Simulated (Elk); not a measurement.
# MnAu: magneto-optical Kerr spectrum

How strongly does MnAu turn reflected light?

Method: PBE; all-electron APW+lo, Dirac cores, scalar-relativistic bands with second-variational spin-orbit coupling, in Elk 11.2.3 (patched build).

## (1) The structure

It takes space group P4/mmm (No. 123, tetragonal). Conventional cell: a = 3.189 Å, b = 3.189 Å, c = 3.310 Å, α = 90.00°, β = 90.00°, γ = 90.00°. Nearest to Mn lie 8 Au at 2.80 Å. Nearest to Au lie 8 Mn at 2.80 Å. Farther neighbours are not listed.

As a file:

```cif
data_structure
_symmetry_space_group_name_H-M 'P 1'
_symmetry_Int_Tables_number 1
_cell_length_a 3.1887
_cell_length_b 3.1887
_cell_length_c 3.3099
_cell_angle_alpha 90.000
_cell_angle_beta 90.000
_cell_angle_gamma 90.000
_cell_volume 33.65
loop_
_atom_site_label
_atom_site_type_symbol
_atom_site_fract_x
_atom_site_fract_y
_atom_site_fract_z
_atom_site_occupancy
Mn1 Mn 0.50000 0.50000 0.50000 1
Au2 Au 0.00000 0.00000 0.00000 1
```

The cell comes from a database of computed structures and need not be the stable phase.

## (2) Ground state with spin–orbit coupling

In a ferromagnet the Kerr effect comes from exchange splitting and spin–orbit coupling together. The parallel order is imposed here; no other order was tried.

In this input [001] lies along z, the axis of the moments and of the light.

Moments are seeded by fields in the spheres (the last three columns under atoms), set against the wanted direction and reduced each loop.

elk.in

```
tasks
  0
  15
  33
  73

xctype
  20

rgkmax
  7.0

nempty
  14

swidth
  0.002

reducebf
  0.5

epsengy
  1e-05

maxscl
  100

lmaxi
  3

spinpol
  .true.

spinorb
  .true.

cmagz
  .true.

sppath
  './'

avec
  6.02581693675 0.00000000000 0.00000000000
  0.00000000000 6.02581693675 0.00000000000
  0.00000000000 0.00000000000 6.25473458003

atoms
  2
  'Mn.in'
  1
  0.5000000000 0.5000000000 0.5000000000   0.000000 0.000000 -0.105000
  'Au.in'
  1
  0.0000000000 0.0000000000 0.0000000000   0.000000 0.000000 0.000000

ngridk
  10 10 10

plot3d
  0 0 0
  1 0 0
  0 1 0
  0 0 1
  16 16 17
```

Run with:

```sh
> OMP_NUM_THREADS=4 elk
```

Numbers of over 12 decimals in the logs are rounded to 6 here.

What it wrote:

```text
Warning(chksvso): spin-orbit splittings by the second variation are low [figures from our tests cut]: local-orbitals by j (lorbdm 7 and 8, zora) mend levels alone

--- INFO.OUT ---
┌─────────────────────────┐
│ Elk code version 11.2.3 │
└─────────────────────────┘

All units are atomic (Hartree, Bohr, etc.)

┌─────────────────────────────────────────────────┐
│ Ground-state run starting from atomic densities │
└─────────────────────────────────────────────────┘

Lattice vectors :
   6.025816937       0.000000000       0.000000000
   0.000000000       6.025816937       0.000000000
   0.000000000       0.000000000       6.254734580

Species : 1 (Mn)
 parameters loaded from : Mn.in
 name : manganese
 nuclear charge    :   -25.00000000
 electronic charge :    25.00000000
 atomic mass :    100145.9370
 muffin-tin radius :    2.400000000
 number of radial points in muffin-tin :    993
 inner part over the whole radius :   0.9953723401E-02
 number on inner part of muffin-tin    :    700
 approximate nuclear radius :   0.7074591925E-04
 number of mesh points to nuclear radius :    330
 atomic positions (lattice), magnetic fields (Cartesian) :
  1 :   0.00000000  0.00000000  0.00000000    0.00000000  0.00000000 -0.10500000

Species : 2 (Au)
 parameters loaded from : Au.in
 name : gold
 nuclear charge    :   -79.00000000
 electronic charge :    79.00000000
 atomic mass :    359048.0562
 muffin-tin radius :    2.800000000
 number of radial points in muffin-tin :   1393
 inner part over the whole radius :   0.9928931119E-02
 number on inner part of muffin-tin    :   1000
 approximate nuclear radius :   0.1033733540E-03
 number of mesh points to nuclear radius :    523
 atomic positions (lattice), magnetic fields (Cartesian) :
  1 :   0.50000000  0.50000000  0.50000000    0.00000000  0.00000000  0.00000000

Total number of atoms per unit cell :    2
Total muffin-tin volume :    149.8581584
 ratio of muffin-tin to unit cell volume :   0.6598415183

Spin treatment :
 spin-polarised
 spin-orbit coupling
 global magnetic field (Cartesian) :    0.000000000       0.000000000       0.000000000
 collinear magnetisation in z-direction

Number of Bravais lattice symmetries :   16
Number of crystal symmetries         :    8
Crystal has inversion symmetry
Real symmetric eigensolver will be used

k-point grid :     10    10    10
k-point offset :    0.000000000       0.000000000       0.000000000
k-point set is reduced with full crystal symmetry group
Total number of k-points :      162

Muffin-tin radius times maximum |G+k| :    7.000000000
 using average radius
Maximum |G+k| for APW functions       :    2.692307692
Maximum (1/2)|G+k|²                   :    3.624260355
Maximum |G| for potential and density :    12.00000000
Constant for pseudocharge density :    8
 order of it for each species :   15  15
 order of it for pair densities of each species (exact exchange by exxq0 0: 15) :    8  11
Radial integration step length :    1

G-vector grid sizes :     24    24    24
Number of G-vectors :     6651

Maximum angular momentum used for
 APW functions            :    8
 outer part of muffin-tin :    6
 inner part of muffin-tin :    3

Number of empty states         :     28
Total number of valence states :    104
Total number of core states    :     58

Third-order local-orbitals added for an l without core states : T
Total number of local-orbitals :     61

Exchange-correlation functional :     20     0     0
 Perdew-Burke-Ernzerhof, Phys. Rev. Lett. 77, 3865 (1996)
 gradient requirement :    1
 generalised gradient approximation (GGA)

Smearing type :    3
 Fermi-Dirac
Smearing width :   0.2000000000E-02
Effective electronic temperature (K) :    631.5500496

Mixing type :    3
 Broyden mixing, J. Phys. A: Math. Gen. 17, L317 (1984)

Kohn-Sham potential initialised from atomic data

┌──────────────────────────────┐
│ Self-consistent loop started │
└──────────────────────────────┘

┌─────────────────┐
│ Loop number : 1 │
└─────────────────┘

Energies :
 Fermi                       :     0.112632
 sum of occupied eigenvalues :     -12401.173150058
 electron kinetic            :      23049.744939009
 core electron kinetic       :      22058.110776138
 Coulomb                     :     -42838.380702648
 Coulomb potential           :     -34938.841208408
 nuclear-nuclear             :     -1855.7348692443
 electron-nuclear            :     -47072.127667031
 Hartree                     :      6089.4818336274
 Madelung                    :     -25368.960098444
 xc potential                :     -511.94208064669
 xc effective B-field        :    -0.154240
 external B-field            :      0.000000
 exchange                    :     -411.38733199645
 correlation                 :     -5.987807
 electron entropic           :    -0.14376703553981E-02
 total energy                :     -20206.012340157
 (external B-field energy excluded from total)

Density of states at Fermi energy :    111.6758276
 (states/Hartree/unit cell)

Estimated indirect band gap :   0.8865538180E-04
 from k-point 89 to k-point 88
Estimated direct band gap   :   0.9570653696E-03
 at k-point 150

Charges :
 core                        :    58.00000000
 valence                     :    46.00000000
 interstitial                :    2.222646283
 muffin-tins (core leakage)
  species : 1 (Mn)
   atom 1                    :    24.69169979     ( -0.2246773079E-06)
  species : 2 (Au)
   atom 1                    :    77.08565393     (  0.1108954131E-03)
 total in muffin-tins        :    101.7773537
 total calculated charge     :    103.9997443
 total charge                :    104.0000000
 error                       :   0.2557254449E-03

Moments :
 interstitial                :   0.2885878720E-01
 muffin-tins
  species : 1 (Mn)
   atom 1                    :    2.865406241
  species : 2 (Au)
   atom 1                    :   0.3401688265
 total in muffin-tins        :    3.205575067
 total moment                :    3.234433854

[... earlier loops left out ...]

┌──────────────────┐
│ Loop number : 20 │
└──────────────────┘

Energies :
 Fermi                       :     0.272473
 sum of occupied eigenvalues :     -12394.963335321
 electron kinetic            :      23060.819522177
 core electron kinetic       :      22058.364020628
 Coulomb                     :     -42849.554974133
 Coulomb potential           :     -34909.503241985
 nuclear-nuclear             :     -1855.7348692443
 electron-nuclear            :     -47124.363694077
 Hartree                     :      6130.5435891884
 Madelung                    :     -25394.803353141
 xc potential                :     -545.98169399256
 xc effective B-field        :    -0.297921
 external B-field            :      0.000000
 exchange                    :     -411.87545330150
 correlation                 :     -5.983739
 electron entropic           :    -0.40562580129870E-03
 total energy                :     -20206.595049453
 (external B-field energy excluded from total)

Density of states at Fermi energy :    30.28718017
 (states/Hartree/unit cell)

Estimated indirect band gap :   0.1078828889E-02
 from k-point 136 to k-point 146
Estimated direct band gap   :   0.5089330217E-02
 at k-point 113

Charges :
 core                        :    58.00000000
 valence                     :    46.00000000
 interstitial                :    2.010660298
 muffin-tins (core leakage)
  species : 1 (Mn)
   atom 1                    :    23.58509173     ( -0.2246774056E-06)
  species : 2 (Au)
   atom 1                    :    78.40424797     (  0.9734484203E-04)
 total in muffin-tins        :    101.9893397
 total calculated charge     :    103.9998615
 total charge                :    104.0000000
 error                       :   0.1384647694E-03

Moments :
 interstitial                :   0.1355515065
 muffin-tins
  species : 1 (Mn)
   atom 1                    :    3.976824172
  species : 2 (Au)
   atom 1                    :   0.7602053442E-01
 total in muffin-tins        :    4.052844706
 total moment                :    4.188396213

┌──────────────────────────────┐
│ Self-consistent loop stopped │
└──────────────────────────────┘

Wrote STATE.OUT
```

Wall time 6.4 min (4 threads of Arm Neoverse V2, shared host); peak memory 0.5 GiB; 24 min of CPU time.

Numbers from this step:

* density of states at the Fermi level: 1.113 states/eV/cell
* moment between the spheres: 0.1356 μB
* magnetization: 4.188 μB
* final state: ferromagnetic
* largest moment: 3.977 μB

After 20 cycles the largest moment stands at 3.98 μB.

Orbital moment <L> in the sphere by atom:

```
atom  x (μB)  y (μB)   z (μB)    size
 Mn1  0.0000  0.0000  -0.0093  0.0093
 Au2  0.0000  0.0000   0.0350  0.0350
```

## (3) States and momentum matrix elements on a finer mesh

Optical spectra need more k points than the density, so the states are solved once on a finer mesh in the saved potential.

Changes to elk.in since step 2:

```diff
@@ -1,6 +1,4 @@
 tasks
-  0
-  15
-  33
-  73
+  1
+  120
 
@@ -25,3 +23,3 @@
 maxscl
-  100
+  1
 
@@ -51,3 +49,3 @@
   1
-  0.5000000000 0.5000000000 0.5000000000   0.000000 0.000000 -0.105000
+  0.5000000000 0.5000000000 0.5000000000   0.000000 0.000000 -0.000105
   'Au.in'
@@ -57,9 +55,2 @@
 ngridk
-  10 10 10
-
-plot3d
-  0 0 0
-  1 0 0
-  0 1 0
-  0 0 1
-  16 16 17
+  16 16 16
```

Run with:

```sh
> OMP_NUM_THREADS=4 elk
```

What it wrote:

```text
Warning(chksvso): spin-orbit splittings by the second variation are low [figures from our tests cut]: local-orbitals by j (lorbdm 7 and 8, zora) mend levels alone

--- INFO.OUT ---
┌─────────────────────────┐
│ Elk code version 11.2.3 │
└─────────────────────────┘

All units are atomic (Hartree, Bohr, etc.)

┌──────────────────────────────────────────┐
│ Ground-state run resuming from STATE.OUT │
└──────────────────────────────────────────┘

Lattice vectors :
   6.025816937       0.000000000       0.000000000
   0.000000000       6.025816937       0.000000000
   0.000000000       0.000000000       6.254734580

Species : 1 (Mn)
 muffin-tin radius :    2.400000000
 atomic positions (lattice), magnetic fields (Cartesian) :
  1 :   0.00000000  0.00000000  0.00000000    0.00000000  0.00000000  0.00000000

Species : 2 (Au)
 muffin-tin radius :    2.800000000
 atomic positions (lattice), magnetic fields (Cartesian) :
  1 :   0.50000000  0.50000000  0.50000000    0.00000000  0.00000000  0.00000000

Total number of atoms per unit cell :    2
Total muffin-tin volume :    149.8581584
 ratio of muffin-tin to unit cell volume :   0.6598415183

Spin treatment :
 spin-polarised
 spin-orbit coupling
 global magnetic field (Cartesian) :    0.000000000       0.000000000       0.000000000
 collinear magnetisation in z-direction

Number of Bravais lattice symmetries :   16
Number of crystal symmetries         :    8
Crystal has inversion symmetry
Real symmetric eigensolver will be used

k-point grid :     16    16    16
k-point offset :    0.000000000       0.000000000       0.000000000
k-point set is reduced with full crystal symmetry group
Total number of k-points :      594

Muffin-tin radius times maximum |G+k| :    7.000000000
[...]
└─────────────────┘

Reached self-consistent loops maximum

Energies :
 Fermi                       :     0.272326
 sum of occupied eigenvalues :     -12394.963367215
 electron kinetic            :      23060.805238279
 core electron kinetic       :      22058.364239820
 Coulomb                     :     -42849.542195851
 Coulomb potential           :     -34909.528673977
 nuclear-nuclear             :     -1855.7348692443
 electron-nuclear            :     -47124.319610501
 Hartree                     :      6130.5122838945
 Madelung                    :     -25394.777858862
 xc potential                :     -545.94262920901
 xc effective B-field        :    -0.296674
 external B-field            :      0.000000
 exchange                    :     -411.87350794284
 correlation                 :     -5.983819
 electron entropic           :    -0.39599003137321E-03
 total energy                :     -20206.594680471
 (external B-field energy excluded from total)

Density of states at Fermi energy :    29.19616773
 (states/Hartree/unit cell)

Estimated indirect band gap :   0.1330200897E-03
 from k-point 571 to k-point 582
Estimated direct band gap   :   0.4165849553E-02
 at k-point 130

Charges :
 core                        :    58.00000000
 valence                     :    46.00000000
 interstitial                :    2.011374832
 muffin-tins (core leakage)
  species : 1 (Mn)
   atom 1                    :    23.58514728     ( -0.2246774571E-06)
  species : 2 (Au)
   atom 1                    :    78.40347789     (  0.9734484562E-04)
 total in muffin-tins        :    101.9886252
 total calculated charge     :    103.9998801
 total charge                :    104.0000000
 error                       :   0.1198898800E-03

Moments :
 interstitial                :   0.1354055397
 muffin-tins
  species : 1 (Mn)
   atom 1                    :    3.968323997
  species : 2 (Au)
   atom 1                    :   0.7186073774E-01
 total in muffin-tins        :    4.040184735
 total moment                :    4.175590274

┌──────────────────────────────┐
│ Self-consistent loop stopped │
└──────────────────────────────┘
```

Run time: 2 min. Hardware: 4 threads; peak memory 0.66 GiB.

This step gave:

* magnetization: 4.176 μB
* largest moment: 3.968 μB

(Part 1 of 2 ends here.)

[Logs and program files are shortened in this print: banners, set-up blocks, solver, clock and traceback lines can be left out without a mark of their own.]

[Logs are printed without paths, hosts, clocks, repeated set-up lines and the standing remarks that a program may print on its own settings, such as how far it seeks lower states.]

[Hosts, paths, dates, database ids (printed as entryN), source tags and the programs' standing remarks are cut or masked in the printed files.]

[Where a cell is said to come from a database of computed structures, the database is the Materials Project.]
